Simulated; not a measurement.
# The gap of GaN (P6_3mc): a ladder of methods and an error budget, part 2 of 2

The study climbs from cheap functionals to G0W0 on GaN (P6_3mc) and then asks what each convergence step is worth.

Density functionals, hybrids, G0W0, plane waves, PAW. Known limits of the many-body steps: not at the basis limit; no spin-orbit coupling; coarse k mesh.

So far. Step 12 (G0W0, 6×6×4 mesh, 293 empty bands, screening to 200 eV): Against the run with 6×6×4 mesh, 136 empty bands, screening to 120 eV, the gap moves by +0.014 eV. Step 13 (G0W0@PBE, 6×6×2 mesh, 136 empty bands, screening to 120 …): Against the run with 6×6×4 mesh, 136 empty bands, screening to 120 eV, the gap moves by −0.04 eV.

The database entry behind the starting cell has ideal inner coordinates that were not refined, so it need not match the best structure at ambient conditions.

In doubt: masses and optical values from hybrid runs of this build are listed as unsure (step 14), which bears on the screening that GW takes from such a start.

### 14. G0W0@HSE06, 6×6×4 mesh, 136 empty bands, screening to 120 eV

The same correction from a different start measures what one shot leaves open.

This step: G0W0 on HSE06, plane waves, PAW.

File input.yaml:

```yaml
crystal:
  lattice:
    - [3.19, 0.0, 0.0]
    - [-1.595, 2.7626210381, 0.0]
    - [0.0, 0.0, 5.189]
  atoms:
    - { symbol: Ga, position: [0.6666666667, 0.3333333333, 0.0] }
    - { symbol: Ga, position: [0.3333333333, 0.6666666667, 0.5] }
    - { symbol: "N", position: [0.6666666667, 0.3333333333, 0.375] }
    - { symbol: "N", position: [0.3333333333, 0.6666666667, 0.875] }
kpoints:
  mp_grid: { grid: [6, 6, 4] }
hamiltonian:
  xc: hse06
scf:
  occupations: { method: fixed }
gw:
  n_empty_bands: 136
  ecut_chi: 120
  qp_bands: [v2, c2]
  qp_kpoints: band_edges
  screening: { model: contour_deformation }
```

The run is started by

```
dft run input.yaml --threads 3 --pin off --max-ram 92160MiB --backend cuda --events-out ev --progress --plain --runs-dir out --devices 1 --max-vram 13GiB  # rebuilt from the run's record
```

It took 35 s on 1 × NVIDIA H100 80GB HBM3 (shared by 6 runs) with 3 threads of AMD EPYC 7R13 (Zen 3), shared host; peak memory 1.6 GiB; 41 s of CPU time.

This step gave:

```
bands summed                                 : 154
RPA ε∞ on this mesh (eigenvalues)            : 4.548, 4.548, 4.565
plane waves in the screening matrix          : 135
G0W0 gap on the mesh                         : 3.601 eV
k of the valence top                         : 0, 0, 0
k of the conduction bottom                   : 0, 0, 0
starting gap on the mesh                     : 3.148 eV
least direct G0W0 gap on the computed points : 3.601 eV
```

Against the run with 6×6×4 mesh, 136 empty bands, screening to 120 eV on PBE, the gap moves by +0.59 eV, while the start moved by +1.26 eV.

### 15. G0W0@PBE, 6×6×4 mesh, 136 empty bands, screening to 120 eV, plasmon pole

A plasmon pole stands in for the full frequency dependence of the screening; this run shows what that costs in accuracy.

This step: G0W0 on PBE, plane waves, PAW.

input.yaml: that of step 14 with these lines changed.

```diff
@@ -13,3 +13,3 @@
 hamiltonian:
-  xc: hse06
+  xc: pbe
 scf:
@@ -21,2 +21,2 @@
   qp_kpoints: band_edges
-  screening: { model: contour_deformation }
+  screening: { model: godby_needs }
```

Wall time 18 s (1 × NVIDIA H100 80GB HBM3 (shared by 6 runs) with 3 threads); peak memory 1.3 GiB.

This step gave:

| Property | Result |
| --- | --- |
| bands summed | 154 |
| plasmon-pole fit frequency | 32.95 eV |
| RPA ε∞ on this mesh (eigenvalues) | 5.996, 6.040, 6.040 |
| plane waves in the screening matrix | 135 |
| G0W0 gap on the mesh | 3.003 eV |
| k of the valence top | 0, 0, 0 |
| k of the conduction bottom | 0, 0, 0 |
| starting gap on the mesh | 1.889 eV |
| least direct G0W0 gap on the computed points | 3.003 eV |

Against the run with 6×6×4 mesh, 136 empty bands, screening to 120 eV, the gap moves by −0.004 eV.

### 16. G0W0@PBE, 6×6×4 mesh, 136 empty bands, screening to 120 eV, hard PAW files

Other atomic data (hard PAW) test the pseudisation: the cutoff goes from 420 to 1020 eV and the valence electrons from 36 to 52, which opens shells that were frozen.

input.yaml: that of step 15 with these lines changed.

```diff
@@ -14,2 +14,3 @@
   xc: pbe
+  pseudopotentials: { kind: paw, source: dft }
 scf:
@@ -21,2 +22,2 @@
   qp_kpoints: band_edges
-  screening: { model: godby_needs }
+  screening: { model: contour_deformation }
```

Run time: 24 s. Hardware: 1 × NVIDIA H100 80GB HBM3 (shared by 6 runs) with 3 threads; peak memory 1.4 GiB; 40 s of CPU time.

This step gave:

```
bands summed                                 : 162
RPA ε∞ on this mesh (eigenvalues)            : 5.977, 6.019, 6.019
plane waves in the screening matrix          : 135
G0W0 gap on the mesh                         : 3.018 eV
k of the valence top                         : 0, 0, 0
k of the conduction bottom                   : 0, 0, 0
starting gap on the mesh                     : 1.905 eV
least direct G0W0 gap on the computed points : 3.018 eV
```

Against the run with 6×6×4 mesh, 136 empty bands, screening to 120 eV, the gap moves by +0.011 eV.

### 17. G0W0@r2SCAN, 6×6×4 mesh, 136 empty bands, screening to 120 eV

This step: G0W0 on r2SCAN, plane waves, PAW.

input.yaml: that of step 16 with these lines changed.

```diff
@@ -13,4 +13,3 @@
 hamiltonian:
-  xc: pbe
-  pseudopotentials: { kind: paw, source: dft }
+  xc: r2scan
 scf:
```

It took 31 s on 1 × NVIDIA H100 80GB HBM3 (shared by 6 runs) with 3 threads; peak memory 1.3 GiB; 53 s of CPU time.

Numbers from this step:

```
bands summed                                 : 154
RPA ε∞ on this mesh (eigenvalues)            : 5.288, 5.299, 5.299
plane waves in the screening matrix          : 135
G0W0 gap on the mesh                         : 3.244 eV
k of the valence top                         : 0, 0, 0
k of the conduction bottom                   : 0, 0, 0
starting gap on the mesh                     : 2.304 eV
least direct G0W0 gap on the computed points : 3.244 eV
```

Against the run with 6×6×4 mesh, 136 empty bands, screening to 120 eV on HSE06, the gap moves by −0.36 eV, while the start moved by −0.84 eV.

### 18. The ladder

Times are wall times on 1 × NVIDIA H100 80GB HBM3 (shared by 6 runs) with 3 threads of AMD EPYC 7R13 (Zen 3), shared host, good to a factor of about two. G0W0 rows are gaps on the mesh, lowered by the amount that the mesh misses the start's edges, a rough step that assumes the same correction there.

```csv
level,gap (eV),least direct gap (eV),time
PBE,1.89,1.89,6.5 s
LDA,1.90,1.90,3.1 s
PBE+SOC,1.89,1.89,8.9 s
r2SCAN,2.30,2.30,7.9 s
HSE06,3.15,3.15,16 s
PBE0,3.84,3.84,21 s
DDH-PBE0,3.20,3.20,53 s
G0W0@PBE (48 empty bands),2.87,-,13 s
G0W0@PBE (136 empty bands),3.01,-,19 s
G0W0@PBE (293 empty bands),3.02,-,31 s
"G0W0@PBE (136 empty bands, 6×6×2)",2.97,-,14 s
G0W0@HSE06 (136 empty bands),3.60,-,35 s
"G0W0@PBE (136 empty bands, plasmon pole)",3.00,-,18 s
"G0W0@PBE (136 empty bands, hard PAW)",3.02,-,24 s
G0W0@r2SCAN (136 empty bands),3.24,-,31 s
```

### 19. Adding up the best estimate

```csv
term,eV,running total (eV)
"G0W0 on the mesh, top rung",3.022,3.022
"to the limit, by a line in one over the bands through the two top rungs",+0.014,3.036
"spin-orbit change, from PBE",−0.003,3.033
```

Changes that are not added in, each against a run with equal bands and cutoff:

```csv
change,eV
the coarser 6×6×2 mesh (change of the correction alone),−0.04
start HSE06,+0.59
plasmon pole in place of full frequency,−0.004
hard PAW files,+0.01
start r2SCAN,+0.24
```

### 20. What came out

| Item | Value |
| --- | --- |
| PBE gap | 1.89 eV, direct |
| HSE06 | 3.15 eV |
| PBE0 | 3.84 eV |
| DDH-PBE0 | 3.20 eV |
| G0W0, top rung on the mesh | 3.02 eV |
| best estimate, G0W0@PBE with spin-orbit change | 3.03 eV |
| GW settings of the top rung | 6×6×4 mesh, 293 empty bands, screening to 200 eV |
| known limits | one-shot GW, static lattice |

What this shows: The best estimate for G0W0@PBE is 3.03 eV, direct on the mesh, against 1.89 eV at the start (both with spin-orbit coupling). The pair of rungs below gives a limit +0.08 eV away. Of the changes left open the largest, +0.59 eV, comes from starting at HSE06. Among the functionals HSE06 comes nearest: +0.11 eV from the estimate. DDH-PBE0 is about as near. That ranking leans on the start chosen for G0W0. The RPA ε∞ on the GW mesh averages 6.0 against 5.8 from perturbation theory, which takes a denser mesh of its own and holds the xc response as well. All runs took 5.6 min, 55 % of it in G0W0.

[Paths, hosts, dates, memory and timing lines, banners, echoed tables and standing remarks are left out of the program output.]

[Logs are printed without paths, hosts, clocks, repeated set-up lines and the standing remarks that a program may print on its own settings, such as how far it seeks lower states.]

[Runs of the session that timed out or met a known fault of the program may be left out.]

[Cells called generated may have been cut or substituted from an entry of the Crystallography Open Database or the Materials Project.]

[Hosts, paths, dates, database ids (printed as entryN), source tags and the programs' standing remarks are cut or masked in the printed files.]
